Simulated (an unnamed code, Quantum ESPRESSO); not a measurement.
# Pt(100), 7 layers: vacuum level and surface dipole, part 4 of 6

Wanted: work functions and the surface dipole of Pt(100), 7 layers at several levels, with their cost.

Quantum ESPRESSO 7.5; plane-wave DFT, PBE, GBRV ultrasoft pseudopotentials; cross-check by the unnamed code with PAW datasets.

So far. Step 8 (Ground state: open boundaries by the effective …): The upper level is 5.693 eV against 5.693 eV from the periodic run.

## 9. SCF with pw.x: vdW-DF-cx, GBRV ultrasoft

Next, another level on the same atoms.

Level of this step: plane-wave DFT, vdW-DF-cx, GBRV ultrasoft pseudopotentials made under PBE (Quantum ESPRESSO 7.5). input_dft overrides the functional of the files.

Contents of gbrv-vdw-df-cx.in:

```
&control
  prefix = 'gbrv-vdw-df-cx'
  outdir = './out'
  pseudo_dir = './pseudo'
  calculation = 'scf'
  tprnfor = .true.
/
&system
  ibrav = 0
  nat = 7
  ntyp = 1
  ecutwfc = 40
  ecutrho = 200
  input_dft = 'vdw-df-cx'
  occupations = 'smearing'
  smearing = 'mv'
  degauss = 0.02
/
&electrons
  conv_thr = 1e-07
  mixing_beta = 0.4
  electron_maxstep = 120
  mixing_mode = 'local-TF'
/
ATOMIC_SPECIES
  Pt  195.0840  pt_pbe_v1.4.uspp.F.UPF
CELL_PARAMETERS angstrom
  2.77185858225127 0.00000000000000 0.00000000000000
  0.00000000000000 2.77185858225127 0.00000000000000
  0.00000000000000 0.00000000000000 27.76000000000000
ATOMIC_POSITIONS crystal
  Pt  0.000000000000 0.000000000000 0.285583907200
  Pt  0.500000000000 0.500000000000 0.356680322900
  Pt  0.000000000000 0.000000000000 0.429394812700
  Pt  0.500000000000 0.500000000000 0.500000000000
  Pt  0.000000000000 0.000000000000 0.570605187300
  Pt  0.500000000000 0.500000000000 0.643319677100
  Pt  0.000000000000 0.000000000000 0.714416092800
K_POINTS automatic
  10 10 1 0 0 0
```

Started as:

```bash
$ OMP_NUM_THREADS=1 mpirun -n 8 pw.x -nk 4 -in gbrv-vdw-df-cx.in > gbrv-vdw-df-cx.out
```

What it wrote:

```text
[banner, memory and clock lines left out]
Program PWSCF v.7.5 starts
[citation notice left out]

[...]
Message from routine setup:
[...]
bravais-lattice index     =            0
     lattice parameter (alat)  =       5.2381  a.u.
     unit-cell volume          =    1439.3228 (a.u.)^3
     number of atoms/cell      =            7
     number of atomic types    =            1
     number of electrons       =       112.00
     number of Kohn-Sham states=           67
     kinetic-energy cutoff     =      40.0000  Ry
     charge density cutoff     =     200.0000  Ry
     scf convergence threshold =      1.0E-07
     mixing beta               =       0.4000
     number of iterations used =            8  local-TF  mixing
     Exchange-correlation= VDW-DF-CX
                           (   1   4  27   0   1   0   0)

[...]
PseudoPot. # 1 for Pt read from file:
     ./pseudo/pt_pbe_v1.4.uspp.F.UPF
     Pseudo is Ultrasoft + core correction, Zval = 16.0
     Generated by new atomic code, or converted to UPF format
     Using radial grid of  985 points,  6 beta functions with:
                l(1) =   0
                l(2) =   0
                l(3) =   1
                l(4) =   1
                l(5) =   2
                l(6) =   2
     Q(r) pseudized with  8 coefficients,  rinner =    1.300   1.300   1.300
                                                       1.300   1.300

     atomic species   valence    mass     pseudopotential
     Pt               16.00   195.08400     Pt( 1.00)

     16 Sym. Ops., with inversion, found

[...]
number of k points=    21  Marzari-Vanderbilt smearing, width (Ry)=  0.0200
[...]
Dense  grid:    68897 G-vectors     FFT dimensions: (  24,  24, 240)

     Smooth grid:    49279 G-vectors     FFT dimensions: (  24,  24, 216)

     Initial potential from superposition of free atoms

     starting charge     108.4999, renormalised to     112.0000

     negative rho (up, down):  1.354E+00 0.000E+00

     %%%%%%%%%%%%%%%%%%%%%%%%%%%%%%%%%%%%%%%%%%%%%%%%%%%%%%%%%%%%%%%%%%%%%%%%
     %                                                                      %
     % You are using vdW-DF, which was implemented by the Thonhauser group. %
     % possible and the two reviews that describe the various versions:     %
     %                                                                      %
     %                                                                      %
     % If you are calculating stress with vdW-DF, please also cite:         %
     %                                                                      %
     %                                                                      %
     %%%%%%%%%%%%%%%%%%%%%%%%%%%%%%%%%%%%%%%%%%%%%%%%%%%%%%%%%%%%%%%%%%%%%%%%

     %%%%%%%%%%%%%%%%%%%%%%%%%%%%%%%%%%%%%%%%%%%%%%%%%%%%%%%%%%%%%%%%%%%%%%%%
     %                                                                      %
     %  vdW-DF NEWS:                                                        %
     %                                                                      %
     %  * vdW-DF3 is now available. DOI: 10.1021/acs.jctc.0c00471           %
     %    use with input_dft = 'vdW-DF3-opt1' or 'vdW-DF3-opt2'             %
     %                                                                      %
     %  * Unscreened and range-separated hybrid vdW-DF-cx functionals       %
     %    DOI: 10.1063/1.4986522 and 10.1088/1361-648X/ac2ad2               %
     %    use with input_dft = 'vdW-DF-cx0'    and 'vdW-DF-ahcx'            %
     %  * Unscreened and range-separated hybrid vdW-DF2-b86r functionals    %
     %    DOI: 10.1063/1.4986522 and DOI: 10.1103/PhysRevX.12.041003        %
     %    use with input_dft = 'vdW-DF2-br0' and 'vdW-DF2-ahbr'             %
     %                                                                      %
     %%%%%%%%%%%%%%%%%%%%%%%%%%%%%%%%%%%%%%%%%%%%%%%%%%%%%%%%%%%%%%%%%%%%%%%%

     Starting wfcs are   84 randomized atomic wfcs

     Self-consistent Calculation

     iteration #  1     ecut=    40.00 Ry     beta= 0.40
     Davidson diagonalization with overlap
     ethr =  1.00E-02,  avg # of iterations =  5.9

     negative rho (up, down):  1.273E+00 0.000E+00

     total energy              =   -1472.59241097 Ry
     estimated scf accuracy    <      30.49186585 Ry

     iteration #  2     ecut=    40.00 Ry     beta= 0.40
[...]
negative rho (up, down):  1.228E+00 0.000E+00

[...]
total energy              =   -1472.50542371 Ry
     estimated scf accuracy    <       2.36994274 Ry

     iteration #  3     ecut=    40.00 Ry     beta= 0.40
[...]
negative rho (up, down):  1.215E+00 0.000E+00

[...]
total energy              =   -1472.46578882 Ry
     estimated scf accuracy    <       0.52794599 Ry

     iteration #  4     ecut=    40.00 Ry     beta= 0.40
[...]
negative rho (up, down):  1.222E+00 0.000E+00

[...]
total energy              =   -1472.53035216 Ry
     estimated scf accuracy    <       0.09920371 Ry

     iteration #  5     ecut=    40.00 Ry     beta= 0.40
[...]
negative rho (up, down):  1.245E+00 0.000E+00

[...]
total energy              =   -1472.53431200 Ry
     estimated scf accuracy    <       0.00865575 Ry

     iteration #  6     ecut=    40.00 Ry     beta= 0.40
[...]
negative rho (up, down):  1.261E+00 0.000E+00

[...]
total energy              =   -1472.53457515 Ry
     estimated scf accuracy    <       0.00256901 Ry

[...]
iteration # 11     ecut=    40.00 Ry     beta= 0.40
[...]
negative rho (up, down):  1.264E+00 0.000E+00

[...]
total energy              =   -1472.53443089 Ry
     estimated scf accuracy    <       0.00000541 Ry

     iteration # 12     ecut=    40.00 Ry     beta= 0.40
[...]
negative rho (up, down):  1.263E+00 0.000E+00

[...]
total energy              =   -1472.53451890 Ry
     estimated scf accuracy    <       0.00000217 Ry

     iteration # 13     ecut=    40.00 Ry     beta= 0.40
[...]
negative rho (up, down):  1.263E+00 0.000E+00

[...]
total energy              =   -1472.53451916 Ry
     estimated scf accuracy    <       0.00000076 Ry

     iteration # 14     ecut=    40.00 Ry     beta= 0.40
[...]
negative rho (up, down):  1.263E+00 0.000E+00

[...]
End of self-consistent calculation

          k = 0.0000 0.0000 0.0000 (  6169 PWs)   bands (ev):

   -44.8099 -44.7096 -44.6118 -44.5561 -44.5561 -44.5122 -44.4982 -44.4982
   -44.4526 -44.4526 -44.4322 -44.4127 -44.4127 -44.3975 -44.3975 -43.8659
   -43.8659 -43.8658 -43.8658 -43.7747 -43.7747  -1.7689  -0.9623   0.0114
     1.0250   1.1493   1.6303   1.7637   1.8472   2.0274   2.4385   2.9962
     3.6115   4.0140   4.2016   4.4921   4.4921   4.9908   4.9908   5.2670
     5.5299   5.5833   5.5833   5.9254   6.0896   6.3672   6.3946   6.3946
     6.5808   6.8742   7.1431   7.3159   7.3159   7.4187   7.4788   7.8494
     8.0193   8.0193   8.1492   8.1813   8.4265   8.4265   9.1457   9.8834
    12.1215  12.7224  13.6961

          k = 0.0000 0.1000 0.0000 (  6193 PWs)   bands (ev):

   -44.8010 -44.7120 -44.6252 -44.5704 -44.5506 -44.5376 -44.5059 -44.4947
   -44.4611 -44.4536 -44.4509 -44.4238 -44.4144 -44.4120 -44.3986 -43.8893
   -43.8893 -43.8643 -43.8642 -43.7727 -43.7727  -1.5077  -0.7232   0.2233
     1.2163   1.3345   1.8075   1.9446   2.0346   2.2014   2.5961   3.1127
     3.6882   4.0556   4.3322   4.4573   4.5633   4.8321   4.8479   4.9948
     5.0727   5.4961   5.8687   5.9151   6.0832   6.1493   6.3519   6.4846
     6.4911   6.7516   6.8421   6.9356   7.1664   7.4330   7.5115   7.5677
     7.7332   7.9942   7.9950   8.2411   8.4258   8.6784  10.0854  11.0369
    12.3225  12.9478  13.8903

[...]
the Fermi energy is     8.0742 ev

!    total energy              =   -1472.53452257 Ry
     estimated scf accuracy    <       0.00000006 Ry
     smearing contrib. (-TS)   =      -0.00127892 Ry
     internal energy E=F+TS    =   -1472.53324365 Ry

     The total energy is F=E-TS. E is the sum of the following terms:
     one-electron contribution =  -12840.97460403 Ry
     hartree contribution      =    6464.28213131 Ry
     xc contribution           =    -395.85373295 Ry
     ewald contribution        =    5300.01296202 Ry

     convergence has been achieved in  14 iterations

     negative rho (up, down):  1.263E+00 0.000E+00

     Forces acting on atoms (cartesian axes, Ry/au):

     atom    1 type  1   force =     0.00000000    0.00000000    0.01474067
     atom    2 type  1   force =     0.00000000    0.00000000    0.00158570
     atom    3 type  1   force =     0.00000000    0.00000000   -0.01575395
     atom    4 type  1   force =     0.00000000    0.00000000    0.00000000
     atom    5 type  1   force =     0.00000000    0.00000000    0.01575395
     atom    6 type  1   force =     0.00000000    0.00000000   -0.00158570
     atom    7 type  1   force =     0.00000000    0.00000000   -0.01474067

     Total force =     0.030594     Total SCF correction =     0.000736

[...]
```

Read from the output:

| Property | Result |
| --- | --- |
| free energy | -20034.8528 eV |
| Fermi energy | 8.074 eV |

## 10. SCF with pw.x: LDA, PseudoDojo norm-conserving

Level of this step: plane-wave DFT, LDA, PseudoDojo norm-conserving pseudopotentials (Quantum ESPRESSO 7.5).

dojo-lda.in, as its differences from the input of step 9:

```diff
@@ -1,3 +1,3 @@
 &control
-  prefix = 'gbrv-vdw-df-cx'
+  prefix = 'dojo-lda'
   outdir = './out'
@@ -11,5 +11,4 @@
   ntyp = 1
-  ecutwfc = 40
-  ecutrho = 200
-  input_dft = 'vdw-df-cx'
+  ecutwfc = 76
+  ecutrho = 304
   occupations = 'smearing'
@@ -25,3 +24,3 @@
 ATOMIC_SPECIES
-  Pt  195.0840  pt_pbe_v1.4.uspp.F.UPF
+  Pt  195.0840  Pt.dojo-sr-lda-0.4.1-standard.upf
 CELL_PARAMETERS angstrom
```

Started as:

```bash
$ OMP_NUM_THREADS=1 mpirun -n 8 pw.x -nk 4 -in dojo-lda.in > dojo-lda.out
```

What it wrote:

```text
[banner, memory and clock lines left out]
Program PWSCF v.7.5 starts
[citation notice left out]

[...]
Message from routine setup:
[...]
bravais-lattice index     =            0
     lattice parameter (alat)  =       5.2381  a.u.
     unit-cell volume          =    1439.3228 (a.u.)^3
     number of atoms/cell      =            7
     number of atomic types    =            1
     number of electrons       =       126.00
     number of Kohn-Sham states=           76
     kinetic-energy cutoff     =      76.0000  Ry
     charge density cutoff     =     304.0000  Ry
     scf convergence threshold =      1.0E-07
     mixing beta               =       0.4000
     number of iterations used =            8  local-TF  mixing
     Exchange-correlation= SLA  PW   NOGX NOGC
                           (   1   4   0   0   0   0   0)

[...]
PseudoPot. # 1 for Pt read from file:
     ./pseudo/Pt.dojo-sr-lda-0.4.1-standard.upf
     Pseudo is Norm-conserving + core correction, Zval = 18.0
     Generated using ONCVPSP code by D. R. Hamann
     Using radial grid of 1340 points,  8 beta functions with:
                l(1) =   0
                l(2) =   0
                l(3) =   1
                l(4) =   1
                l(5) =   2
                l(6) =   2
                l(7) =   3
                l(8) =   3

     atomic species   valence    mass     pseudopotential
     Pt               18.00   195.08400     Pt( 1.00)

     16 Sym. Ops., with inversion, found

[...]
number of k points=    21  Marzari-Vanderbilt smearing, width (Ry)=  0.0200
[...]
Dense  grid:   129115 G-vectors     FFT dimensions: (  30,  30, 300)

     Initial potential from superposition of free atoms

     starting charge     125.9992, renormalised to     126.0000

     negative rho (up, down):  7.362E-05 0.000E+00
     Starting wfcs are   70 randomized atomic wfcs +    6 random wfcs

     Self-consistent Calculation

     iteration #  1     ecut=    76.00 Ry     beta= 0.40
     Davidson diagonalization with overlap
     ethr =  1.00E-02,  avg # of iterations =  6.9

     negative rho (up, down):  2.677E-03 0.000E+00

     total energy              =   -1829.45567393 Ry
     estimated scf accuracy    <       1.49753179 Ry

     iteration #  2     ecut=    76.00 Ry     beta= 0.40
[...]
negative rho (up, down):  4.337E-03 0.000E+00

[...]
total energy              =   -1829.44557066 Ry
     estimated scf accuracy    <       0.29530777 Ry

     iteration #  3     ecut=    76.00 Ry     beta= 0.40
[...]
negative rho (up, down):  6.211E-03 0.000E+00

[...]
total energy              =   -1829.41807387 Ry
     estimated scf accuracy    <       0.09897176 Ry

     iteration #  4     ecut=    76.00 Ry     beta= 0.40
[...]
negative rho (up, down):  5.839E-03 0.000E+00

[...]
total energy              =   -1829.43057454 Ry
     estimated scf accuracy    <       0.00791023 Ry

     iteration #  5     ecut=    76.00 Ry     beta= 0.40
[...]
negative rho (up, down):  5.051E-03 0.000E+00

[...]
total energy              =   -1829.43064443 Ry
     estimated scf accuracy    <       0.00046413 Ry

     iteration #  6     ecut=    76.00 Ry     beta= 0.40
[...]
negative rho (up, down):  4.777E-03 0.000E+00

[...]
total energy              =   -1829.43068848 Ry
     estimated scf accuracy    <       0.00018800 Ry

[...]
iteration #  9     ecut=    76.00 Ry     beta= 0.40
[...]
negative rho (up, down):  3.210E-04 0.000E+00

[...]
total energy              =   -1829.43055479 Ry
     estimated scf accuracy    <       0.00009438 Ry

     iteration # 10     ecut=    76.00 Ry     beta= 0.40
[...]
negative rho (up, down):  1.988E-04 0.000E+00

[...]
total energy              =   -1829.43055554 Ry
     estimated scf accuracy    <       0.00001396 Ry

     iteration # 11     ecut=    76.00 Ry     beta= 0.40
[...]
negative rho (up, down):  5.181E-05 0.000E+00

[...]
total energy              =   -1829.43055485 Ry
     estimated scf accuracy    <       0.00000020 Ry

     iteration # 12     ecut=    76.00 Ry     beta= 0.40
[...]
End of self-consistent calculation

          k = 0.0000 0.0000 0.0000 ( 16097 PWs)   bands (ev):

   -90.3697 -90.3466 -90.3368 -90.3084 -90.3081 -89.6808 -89.6808 -44.5927
   -44.4928 -44.3969 -44.3389 -44.3389 -44.2970 -44.2806 -44.2806 -44.2376
   -44.2376 -44.2176 -44.1978 -44.1978 -44.1822 -44.1822 -43.6571 -43.6571
   -43.6571 -43.6571 -43.5648 -43.5647  -1.5763  -0.7726   0.2014   1.2420
     1.4280   1.9169   2.0193   2.0913   2.3126   2.7229   3.2838   3.8998
     4.3021   4.4938   4.7879   4.7879   5.2882   5.2882   5.5627   5.8170
     5.8818   5.8818   6.2118   6.4049   6.6829   6.6981   6.6981   6.9050
     7.2009   7.4699   7.6240   7.6240   7.6544   7.8083   8.1799   8.3318
     8.3318   8.4812   8.5136   8.7388   8.7388   9.3988  10.1330  14.1848
    14.5191  15.2825  16.6723  17.6369

          k = 0.0000 0.1000 0.0000 ( 16123 PWs)   bands (ev):

   -90.3679 -90.3453 -90.3362 -90.3075 -90.3073 -89.6797 -89.6797 -44.5837
   -44.4951 -44.4097 -44.3534 -44.3335 -44.3220 -44.2892 -44.2771 -44.2460
   -44.2389 -44.2359 -44.2080 -44.1996 -44.1972 -44.1832 -43.6804 -43.6804
   -43.6556 -43.6555 -43.5628 -43.5628  -1.3159  -0.5337   0.4136   1.4338
     1.6144   2.0934   2.2024   2.2806   2.4853   2.8784   3.3986   3.9755
     4.3437   4.6244   4.7520   4.8598   5.1311   5.1466   5.2931   5.3498
     5.7963   6.1565   6.2233   6.3932   6.4559   6.6723   6.7758   6.8080
     7.0710   7.1347   7.2565   7.4891   7.7273   7.8344   7.8551   8.0559
     8.3211   8.3245   8.5604   8.7411   8.9506  10.3642  11.3234  14.3769
    14.7297  15.4431  16.8431  17.3070

[...]
the Fermi energy is     8.3863 ev

!    total energy              =   -1829.43055459 Ry
     estimated scf accuracy    <       0.00000009 Ry
     smearing contrib. (-TS)   =      -0.00164981 Ry
     internal energy E=F+TS    =   -1829.42890477 Ry

     The total energy is F=E-TS. E is the sum of the following terms:
     one-electron contribution =  -16448.21130791 Ry
     hartree contribution      =    8241.78530788 Ry
     xc contribution           =    -330.83180981 Ry
     ewald contribution        =    6707.82890506 Ry

     convergence has been achieved in  12 iterations

     Forces acting on atoms (cartesian axes, Ry/au):

     atom    1 type  1   force =     0.00000000    0.00000000    0.03043472
     atom    2 type  1   force =     0.00000000    0.00000000   -0.00121378
     atom    3 type  1   force =     0.00000000    0.00000000   -0.01492844
     atom    4 type  1   force =     0.00000000    0.00000000    0.00000000
     atom    5 type  1   force =     0.00000000    0.00000000    0.01492844
     atom    6 type  1   force =     0.00000000    0.00000000    0.00121378
     atom    7 type  1   force =     0.00000000    0.00000000   -0.03043472

     Total force =     0.047971     Total SCF correction =     0.002719

[...]
```

Read from the output:

* free energy: -24890.6707 eV
* Fermi energy: 8.386 eV

## 11. Potential by pp.x

Contents of dojo-lda.pot.in:

```
&inputpp
  prefix = 'dojo-lda'
  outdir = './out'
  filplot = 'dojo-lda.pot.dat'
  plot_num = 11
/
```

Started as:

```bash
$ OMP_NUM_THREADS=1 mpirun -n 8 pp.x -in dojo-lda.pot.in > dojo-lda.pot.out
```

This step gave:

```
work function of the upper face                                       : 6.072 eV
slope of the potential above                                          : 7.84e-5 eV/Å
upper vacuum line continued to the top atoms, over the Fermi level    : 6.072 eV
work function of the lower face                                       : 6.072 eV
slope of the potential below                                          : -5.27e-5 eV/Å
lower vacuum line continued to the bottom atoms, over the Fermi level : 6.072 eV
```

The upper face goes from 5.693 eV (PBE, GBRV) to 6.072 eV, a change of +0.379 eV.

(Part 4 of 6 ends here.)

[Logs are printed without paths, hosts, clocks, repeated set-up lines and the standing remarks that a program may print on its own settings, such as how far it seeks lower states.]

[Hosts, paths, dates, database ids (printed as entryN), source tags and the programs' standing remarks are cut or masked in the printed files.]

[Maps of the electrostatic potential energy from the unnamed code leave out the sawtooth potential of an applied field or a dipole correction, so their vacuum need not be flat; planar profiles and work functions include it.]
